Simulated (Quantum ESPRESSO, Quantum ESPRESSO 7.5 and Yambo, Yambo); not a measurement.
# Quasiparticle gap of SrHfN2 (R-3m) in Yambo

Aim: the G0W0 gap of SrHfN2 (R-3m) on LDA, step by step.

Main program and level: Quantum ESPRESSO 7.5 and Yambo 5.3.0; LDA and many-body steps on it, plane waves.

### 1. The starting structure

Symmetry: R-3m, No. 166, trigonal system. The conventional cell has a = 3.357 Å, b = 3.357 Å, c = 17.766 Å, α = 90.00°, β = 90.00°, γ = 120.00°. Nearest to Sr lie 6 N at 2.64 Å. Hf has 6 N at 2.26 Å nearest. Nearest to N lie 3 Hf at 2.26 Å and 3 Sr at 2.64 Å. Farther neighbours and most contacts between anions are not listed.

The cell and positions are those that the Materials Project relaxed with its own functionals (PBE, PBE+U or r2SCAN), kept fixed. Spin-orbit coupling is left out unless a step names it.

### 2. Ground state

This step: Quantum ESPRESSO 7.5; DFT, LDA, plane waves, norm-conserving pseudopotentials.

The ground-state density comes first.

pw.in

```
&control
  calculation = 'scf'
  prefix = 'x'
  outdir = 'o'
  pseudo_dir = 'pseudo'
/
&system
  ibrav = 0
  nat = 4
  ntyp = 3
  ecutwfc = 72.0
  nbnd = 22
  force_symmorphic = .true.
/
&electrons
  conv_thr = 1e-10
  electron_maxstep = 80
  mixing_beta = 0.5
/
ATOMIC_SPECIES
  Sr 87.62 Sr.upf
  Hf 178.49 Hf.upf
  N 14.007 N.upf
CELL_PARAMETERS angstrom
  1.6783631056 0.9690033908 5.9220280018
  -1.6783631056 0.9690033908 5.9220280018
  -0.0000000000 -1.9380067816 5.9220280018
ATOMIC_POSITIONS crystal
  Sr 0.0000000000 0.0000000000 0.0000000000
  Hf 0.5000000000 0.5000000000 0.5000000000
  N 0.2326320000 0.2326320000 0.2326320000
  N 0.7673680000 0.7673680000 0.7673680000
K_POINTS automatic
  8 8 8 0 0 0
```

On the command line:

```bash
$ OMP_NUM_THREADS=1 mpirun -n 4 pw.x -nk 4 -in pw.in > pw.out
```

The log of the run:

```text
Program PWSCF v.7.5 starts

     This program is part of the open-source Quantum ESPRESSO suite
     for quantum simulation of materials; please cite
         "P. Giannozzi et al., J. Phys.:Condens. Matter 21 395502 (2009);
         "P. Giannozzi et al., J. Phys.:Condens. Matter 29 465901 (2017);
         "P. Giannozzi et al., J. Chem. Phys. 152 154105 (2020);
     in publications or presentations arising from this work. More details at
     Message from routine setup:
     using ibrav=0 with symmetry is DISCOURAGED, use correct ibrav instead

     G-vector sticks info

     bravais-lattice index     =            0
     lattice parameter (alat)  =      11.7750  a.u.
     unit-cell volume          =     389.9685 (a.u.)^3
     number of atoms/cell      =            4
     number of atomic types    =            3
     number of electrons       =        32.00
     number of Kohn-Sham states=           22
     kinetic-energy cutoff     =      72.0000  Ry
     charge density cutoff     =     288.0000  Ry
     scf convergence threshold =      1.0E-10
     mixing beta               =       0.5000
     number of iterations used =            8  plain     mixing
     Exchange-correlation= SLA  PW   NOGX NOGC
                           (   1   4   0   0   0   0   0)

     celldm(1)=  11.775024  celldm(2)=   0.000000  celldm(3)=   0.000000
     celldm(4)=   0.000000  celldm(5)=   0.000000  celldm(6)=   0.000000

     crystal axes: (cart. coord. in units of alat)
               a(1) = (   0.269354   0.155511   0.950402 )
               a(2) = (  -0.269354   0.155511   0.950402 )
               a(3) = (  -0.000000  -0.311023   0.950402 )

     reciprocal axes: (cart. coord. in units 2 pi/alat)
               b(1) = (  1.856295  1.071732  0.350729 )
               b(2) = ( -1.856295  1.071732  0.350729 )
               b(3) = (  0.000000 -2.143465  0.350729 )
     Pseudo is Norm-conserving + core correction, Zval = 10.0
     Generated using ONCVPSP code by D. R. Hamann
     Using radial grid of 1812 points,  6 beta functions with:
     Pseudo is Norm-conserving + core correction, Zval = 12.0
     Generated using ONCVPSP code by D. R. Hamann
     Using radial grid of 1618 points,  8 beta functions with:
     Pseudo is Norm-conserving + core correction, Zval =  5.0
     Generated using ONCVPSP code by D. R. Hamann
     Using radial grid of 1058 points,  4 beta functions with:
     Sr               10.00    87.62000     Sr( 1.00)
     Hf               12.00   178.49000     Hf( 1.00)
     N                 5.00    14.00700     N ( 1.00)

     12 Sym. Ops., with inversion, found

   Cartesian axes

     site n.     atom                  positions (alat units)
         1        Sr     tau(   1) = (   0.0000000   0.0000000   0.0000000  )
         2        Hf     tau(   2) = (   0.0000000   0.0000000   1.4256036  )
         3        N      tau(   3) = (   0.0000000   0.0000000   0.6632820  )
         4        N      tau(   4) = (  -0.0000000   0.0000000   2.1879252  )

     number of k points=    65
                       cart. coord. in units 2pi/alat
        k(    1) = (   0.0000000   0.0000000   0.0000000), wk =   0.0039062
        k(    2) = (   0.0000000  -0.2679331   0.0438411), wk =   0.0234375
        k(    3) = (   0.0000000  -0.5358662   0.0876822), wk =   0.0234375
        k(    4) = (   0.0000000  -0.8037993   0.1315232), wk =   0.0234375
        k(    5) = (   0.0000000   1.0717324  -0.1753643), wk =   0.0117188
        k(    6) = (  -0.2320369  -0.1339666   0.0876822), wk =   0.0234375
        k(    7) = (  -0.2320369  -0.4018997   0.1315232), wk =   0.0468750
        k(    8) = (  -0.2320369  -0.6698328   0.1753643), wk =   0.0468750
        k(    9) = (  -0.2320369   1.2056990  -0.1315232), wk =   0.0468750
        k(   10) = (  -0.2320369   0.9377659  -0.0876822), wk =   0.0468750
     [... 53 further rows ...]
        k(   64) = (   1.6242582   0.6698328  -0.1753643), wk =   0.0234375
        k(   65) = (   0.0000000   0.0000000  -0.5260929), wk =   0.0039062

     Dense  grid:    32149 G-vectors     FFT dimensions: (  64,  64,  64)

     Initial potential from superposition of free atoms

     starting charge      31.9914, renormalised to      32.0000
     Starting wfcs are   23 randomized atomic wfcs

     per-process dynamical memory:    65.5 Mb

     Self-consistent Calculation

     iteration #  1     ecut=    72.00 Ry     beta= 0.50

     total energy              =    -222.74756761 Ry
     estimated scf accuracy    <       1.51949216 Ry

     iteration #  2     ecut=    72.00 Ry     beta= 0.50

     total energy              =    -223.14833974 Ry
     estimated scf accuracy    <       1.19164595 Ry

     iteration #  3     ecut=    72.00 Ry     beta= 0.50

     total energy              =    -223.34760669 Ry
     estimated scf accuracy    <       0.02155527 Ry

     iteration #  4     ecut=    72.00 Ry     beta= 0.50

     total energy              =    -223.35413846 Ry
     estimated scf accuracy    <       0.01218020 Ry

     iteration #  5     ecut=    72.00 Ry     beta= 0.50

     total energy              =    -223.35673572 Ry
     estimated scf accuracy    <       0.00884535 Ry

     iteration #  6     ecut=    72.00 Ry     beta= 0.50

     total energy              =    -223.35691056 Ry
     estimated scf accuracy    <       0.00124617 Ry

     iteration #  7     ecut=    72.00 Ry     beta= 0.50

     total energy              =    -223.35721573 Ry
     estimated scf accuracy    <       0.00003093 Ry

     iteration #  8     ecut=    72.00 Ry     beta= 0.50

     total energy              =    -223.35721719 Ry
     estimated scf accuracy    <       0.00003267 Ry

     iteration #  9     ecut=    72.00 Ry     beta= 0.50

     total energy              =    -223.35721731 Ry
     estimated scf accuracy    <       0.00000738 Ry

     iteration # 10     ecut=    72.00 Ry     beta= 0.50

     total energy              =    -223.35721743 Ry
     estimated scf accuracy    <       0.00000156 Ry

     iteration # 11     ecut=    72.00 Ry     beta= 0.50

     total energy              =    -223.35721783 Ry
     estimated scf accuracy    <          5.6E-09 Ry

     iteration # 12     ecut=    72.00 Ry     beta= 0.50

     total energy              =    -223.35721784 Ry
     estimated scf accuracy    <       0.00000002 Ry

     iteration # 13     ecut=    72.00 Ry     beta= 0.50

     total energy              =    -223.35721784 Ry
     estimated scf accuracy    <          1.6E-09 Ry

     iteration # 14     ecut=    72.00 Ry     beta= 0.50

     End of self-consistent calculation

          k = 0.0000 0.0000 0.0000 (  4009 PWs)   bands (ev):

   -49.1875 -21.8015 -17.9610 -17.6403 -17.6403  -4.3208  -3.3016  -3.3016
    -1.6069   1.0117   7.4724   9.0790   9.0790  11.7729  11.9733  11.9733
    14.2427  14.9329  14.9329  15.4904  17.3373  17.3373

          k = 0.0000-0.2679 0.0438 (  4018 PWs)   bands (ev):

   -49.1845 -21.7718 -17.9475 -17.7084 -17.6548  -4.2533  -3.6133  -3.3529
    -1.2920   0.8070   7.8214   9.1284   9.2248  10.8908  11.5852  11.6184
    14.4932  15.0143  15.4850  16.0800  16.8210  17.7287

          k = 0.0000-0.5359 0.0877 (  4035 PWs)   bands (ev):

   -49.1772 -21.6991 -17.9162 -17.8676 -17.6897  -4.2408  -4.0584  -3.4739
    -0.6647   0.4058   8.3937   9.0087   9.5367   9.6176  11.0746  11.2705
    14.1972  15.4856  16.4723  16.5312  17.0093  18.2467

          k = 0.0000-0.8038 0.1315 (  4024 PWs)   bands (ev):

     [... further k-points ...]

     highest occupied, lowest unoccupied level (ev):    11.9733   12.2101

!    total energy              =    -223.35721784 Ry
     estimated scf accuracy    <          2.2E-11 Ry

     The total energy is the sum of the following terms:
     one-electron contribution =     -28.70296604 Ry
     hartree contribution      =      30.78357610 Ry
     xc contribution           =     -57.20293197 Ry
     ewald contribution        =    -168.23489593 Ry

     convergence has been achieved in  14 iterations

     XML data file, charge density, pseudopotentials, collected wavefunctions

=------------------------------------------------------------------------------=
   JOB DONE.
=------------------------------------------------------------------------------=
```

The job ended after 52 s (4 MPI ranks of Arm Neoverse V2, shared host; peak memory 0.39 GiB; 3.5 min of CPU time).

This step gave:

```yaml
total_energy: -3038.9298 eV
gap: 0.2367 eV
k_of_the_valence_top: 0, 0, 0
k_of_the_conduction_bottom: 0, -0.5, -0.5
least_direct_gap: 0.8033 eV
```

The gap is indirect, with the least direct gap 0.57 eV higher.

### 3. Bands along the symmetry lines

Levels along a band path, at the cheap level, show where the edges lie and whether the meshes to come will hold them.

pw.in

```
&control
  calculation = 'bands'
  prefix = 'x'
  outdir = 'o'
  pseudo_dir = 'pseudo'
/
&system
  ibrav = 0
  nat = 4
  ntyp = 3
  ecutwfc = 72.0
  nbnd = 22
  force_symmorphic = .true.
/
&electrons
  conv_thr = 1e-9
  electron_maxstep = 80
  diago_full_acc = .true.
  diago_thr_init = 5e-6
/
ATOMIC_SPECIES
  Sr 87.62 Sr.upf
  Hf 178.49 Hf.upf
  N 14.007 N.upf
CELL_PARAMETERS angstrom
  1.6783631056 0.9690033908 5.9220280018
  -1.6783631056 0.9690033908 5.9220280018
  -0.0000000000 -1.9380067816 5.9220280018
ATOMIC_POSITIONS crystal
  Sr 0.0000000000 0.0000000000 0.0000000000
  Hf 0.5000000000 0.5000000000 0.5000000000
  N 0.2326320000 0.2326320000 0.2326320000
  N 0.7673680000 0.7673680000 0.7673680000
K_POINTS crystal
  59
  0.00000000 0.00000000 0.00000000 1
  0.06250000 0.06250000 0.06250000 1
  0.12500000 0.12500000 0.12500000 1
  0.18750000 0.18750000 0.18750000 1
  0.25000000 0.25000000 0.25000000 1
  0.31250000 0.31250000 0.31250000 1
  0.37500000 0.37500000 0.37500000 1
  0.43750000 0.43750000 0.43750000 1
  0.50000000 0.50000000 0.50000000 1
  0.53943552 0.46056448 0.50000000 1
  0.57887104 0.42112896 0.50000000 1
  0.61830656 0.38169344 0.50000000 1
  0.65774208 0.34225793 0.50000000 1
  0.69717759 0.30282241 0.50000000 1
  0.73661311 0.26338689 0.50000000 1
  0.77604863 0.22395137 0.50000000 1
  0.81548415 0.18451585 0.50000000 1
  0.50000000 -0.18451585 0.18451585 1
  0.50000000 -0.16145137 0.16145137 1
  0.50000000 -0.13838689 0.13838689 1
  0.50000000 -0.11532241 0.11532241 1
  0.50000000 -0.09225793 0.09225793 1
  0.50000000 -0.06919344 0.06919344 1
  0.50000000 -0.04612896 0.04612896 1
  0.50000000 -0.02306448 0.02306448 1
  0.50000000 0.00000000 0.00000000 1
  0.43750000 0.00000000 0.00000000 1
  0.37500000 0.00000000 0.00000000 1
  0.31250000 0.00000000 0.00000000 1
  0.25000000 0.00000000 0.00000000 1
  0.18750000 0.00000000 0.00000000 1
  0.12500000 0.00000000 0.00000000 1
  0.06250000 0.00000000 0.00000000 1
  0.00000000 0.00000000 0.00000000 1
  0.04278224 -0.04278224 0.00000000 1
  0.08556448 -0.08556448 0.00000000 1
  0.12834672 -0.12834672 0.00000000 1
  0.17112896 -0.17112896 0.00000000 1
  0.21391121 -0.21391121 0.00000000 1
  0.25669345 -0.25669345 0.00000000 1
  0.29947569 -0.29947569 0.00000000 1
  0.34225793 -0.34225793 0.00000000 1
  0.65774207 0.00000000 0.34225793 1
  0.63802431 0.00000000 0.36197569 1
  0.61830655 0.00000000 0.38169345 1
  0.59858879 0.00000000 0.40141121 1
  0.57887103 0.00000000 0.42112896 1
  0.55915328 0.00000000 0.44084672 1
  0.53943552 0.00000000 0.46056448 1
  0.51971776 0.00000000 0.48028224 1
  0.50000000 0.00000000 0.50000000 1
  0.43750000 0.00000000 0.43750000 1
  0.37500000 0.00000000 0.37500000 1
  0.31250000 0.00000000 0.31250000 1
  0.25000000 0.00000000 0.25000000 1
  0.18750000 0.00000000 0.18750000 1
  0.12500000 0.00000000 0.12500000 1
  0.06250000 0.00000000 0.06250000 1
  0.00000000 0.00000000 0.00000000 1
```

The log of the run:

```text
[banner, memory and clock lines left out]
Program PWSCF v.7.5 starts

     Atomic positions and unit cell read from directory:
     o/x.save/

     Message from routine setup:
     using ibrav=0 with symmetry is DISCOURAGED, use correct ibrav instead

     G-vector sticks info

     bravais-lattice index     =            0
     lattice parameter (alat)  =      11.7750  a.u.
     unit-cell volume          =     389.9685 (a.u.)^3
     number of atoms/cell      =            4
     number of atomic types    =            3
     number of electrons       =        32.00
     number of Kohn-Sham states=           22
     kinetic-energy cutoff     =      72.0000  Ry
     charge density cutoff     =     288.0000  Ry
     Exchange-correlation= SLA  PW   NOGX NOGC
                           (   1   4   0   0   0   0   0)

     celldm(1)=  11.775024  celldm(2)=   0.000000  celldm(3)=   0.000000
     celldm(4)=   0.000000  celldm(5)=   0.000000  celldm(6)=   0.000000

     crystal axes: (cart. coord. in units of alat)
               a(1) = (   0.269354   0.155511   0.950402 )
               a(2) = (  -0.269354   0.155511   0.950402 )
               a(3) = (  -0.000000  -0.311023   0.950402 )

     reciprocal axes: (cart. coord. in units 2 pi/alat)
               b(1) = (  1.856295  1.071732  0.350729 )
               b(2) = ( -1.856295  1.071732  0.350729 )
               b(3) = (  0.000000 -2.143465  0.350729 )
     Pseudo is Norm-conserving + core correction, Zval = 10.0
     Generated using ONCVPSP code by D. R. Hamann
     Using radial grid of 1812 points,  6 beta functions with:
     Pseudo is Norm-conserving + core correction, Zval = 12.0
     Generated using ONCVPSP code by D. R. Hamann
     Using radial grid of 1618 points,  8 beta functions with:
     Pseudo is Norm-conserving + core correction, Zval =  5.0
     Generated using ONCVPSP code by D. R. Hamann
     Using radial grid of 1058 points,  4 beta functions with:
     Sr               10.00    87.62000     Sr( 1.00)
     Hf               12.00   178.49000     Hf( 1.00)
     N                 5.00    14.00700     N ( 1.00)

     12 Sym. Ops., with inversion, found

   Cartesian axes

     site n.     atom                  positions (alat units)
         1        Sr     tau(   1) = (   0.0000000   0.0000000   0.0000000  )
         2        Hf     tau(   2) = (   0.0000000   0.0000000   1.4256036  )
         3        N      tau(   3) = (   0.0000000   0.0000000   0.6632820  )
         4        N      tau(   4) = (  -0.0000000   0.0000000   2.1879252  )

     number of k points=    59
                       cart. coord. in units 2pi/alat
        k(    1) = (   0.0000000   0.0000000   0.0000000), wk =   0.0338983
        k(    2) = (   0.0000000   0.0000000   0.0657616), wk =   0.0338983
        k(    3) = (   0.0000000   0.0000000   0.1315232), wk =   0.0338983
[...]
[... 47 further rows ...]
        k(   58) = (   0.1160184  -0.0669833   0.0438411), wk =   0.0338983
        k(   59) = (   0.0000000   0.0000000   0.0000000), wk =   0.0338983

     Dense  grid:    32149 G-vectors     FFT dimensions: (  64,  64,  64)

     The potential is recalculated from file :
     o/x.save/charge-density

     Starting wfcs are   23 randomized atomic wfcs

     Band Structure Calculation

     End of band structure calculation

          k = 0.0000 0.0000 0.0000 (  4009 PWs)   bands (ev):

   -49.1874 -21.8015 -17.9610 -17.6403 -17.6403  -4.3208  -3.3016  -3.3016
    -1.6069   1.0118   7.4724   9.0790   9.0790  11.7729  11.9734  11.9734
    14.2427  14.9329  14.9329  15.4905  17.3373  17.3373

          k = 0.0000 0.0000 0.0658 (  4012 PWs)   bands (ev):

   -49.1874 -21.8016 -17.9607 -17.6403 -17.6403  -4.3310  -3.3016  -3.3016
[...]
14.2812  14.9449  14.9449  15.5043  17.3597  17.3597

          k = 0.0000 0.0000 0.1315 (  4050 PWs)   bands (ev):

[...]
14.3784  14.9794  14.9794  15.5406  17.4193  17.4195

[...]
k = 0.0000-0.0000 0.3288 (  4059 PWs)   bands (ev):

[...]
k = 1.2707-0.0574 0.1754 (  4020 PWs)   bands (ev):

[...]
k = 0.1588 0.0000-0.0000 (  4015 PWs)   bands (ev):

[...]
k = 0.3177 0.0000-0.0000 (  4021 PWs)   bands (ev):

[...]
k = 0.4765-0.0000 0.0000 (  4029 PWs)   bands (ev):

[...]
k = 0.6353 0.0000-0.0000 (  4031 PWs)   bands (ev):

[...]
k = 0.7942-0.0000-0.0000 (  4021 PWs)   bands (ev):

[...]
k = 1.1118 0.0000-0.0000 (  4020 PWs)   bands (ev):

[...]
k = 1.2707 0.0000 0.0000 (  4004 PWs)   bands (ev):

[...]
k = 0.2320-0.1340 0.0877 (  4022 PWs)   bands (ev):

[...]
k = 0.1160-0.0670 0.0438 (  4025 PWs)   bands (ev):

[...]
14.3677  14.9626  15.0588  15.6946  17.1134  17.5026

          k = 0.0000 0.0000 0.0000 (  4009 PWs)   bands (ev):

   -49.1874 -21.8015 -17.9610 -17.6403 -17.6403  -4.3208  -3.3016  -3.3016
    -1.6069   1.0118   7.4724   9.0790   9.0790  11.7729  11.9734  11.9734
    14.2427  14.9329  14.9329  15.4905  17.3373  17.3374

     XML data file, pseudopotentials, collected wavefunctions
```

It took 14 s on 4 MPI ranks; peak memory 0.28 GiB.

This step gave:

- gap: 0.2367 eV
- k of the valence top: 0, 0, 0
- k of the conduction bottom: 0.5, 0, 0.5
- least direct gap: 0.8033 eV

The gap is 0.237 eV, as in the run before at this level.

Electronic bands along the path, in eV, zero at the top of the highest filled band:

```csv
point,band 13,band 14,band 15,band 16,band 17,band 18,band 19,band 20
Γ,-2.89,-0.20,0.00,0.00,2.27,2.96,2.96,3.52
halfway,-2.82,-1.06,-0.23,-0.23,2.65,3.13,3.13,3.63
T,-2.73,-2.02,-0.45,-0.45,2.96,3.32,3.32,3.45
halfway,-2.33,-1.89,-1.40,-0.62,2.26,2.52,5.02,5.19
H2,-2.78,-1.89,-1.80,-1.46,2.67,4.06,4.73,5.49
jump to H0,-2.78,-1.89,-1.80,-1.46,2.67,4.06,4.73,5.49
halfway,-2.34,-2.14,-1.70,-1.37,3.01,3.33,4.53,5.01
L,-2.24,-1.86,-1.84,-1.18,2.23,2.33,5.11,5.58
halfway,-2.44,-2.36,-0.90,-0.70,2.22,3.51,4.50,4.56
Γ,-2.89,-0.20,0.00,0.00,2.27,2.96,2.96,3.52
halfway,-2.85,-2.07,-1.62,-0.83,3.44,3.51,3.99,4.20
S0,-2.77,-1.87,-1.86,-1.41,2.74,4.30,4.46,5.40
jump to S2,-2.77,-1.87,-1.86,-1.41,2.74,4.30,4.46,5.40
halfway,-2.67,-1.81,-1.65,-1.04,1.30,4.75,4.98,5.50
F,-2.59,-2.04,-0.70,-0.57,0.24,4.81,5.30,5.47
halfway,-2.43,-2.35,-1.07,-1.05,2.30,3.68,3.98,4.33
Γ,-2.89,-0.20,0.00,0.00,2.27,2.96,2.96,3.52
```

[end of part 1 of 3]

[Paths, hosts, dates, memory and timing lines, banners, echoed tables and standing remarks are left out of the program output.]

[Logs are printed without paths, hosts, clocks, repeated set-up lines and the standing remarks that a program may print on its own settings, such as how far it seeks lower states.]

[Runs of the session that timed out or met a known fault of the program may be left out.]

[Hosts, paths, dates, database ids (printed as entryN), source tags and the programs' standing remarks are cut or masked in the printed files.]
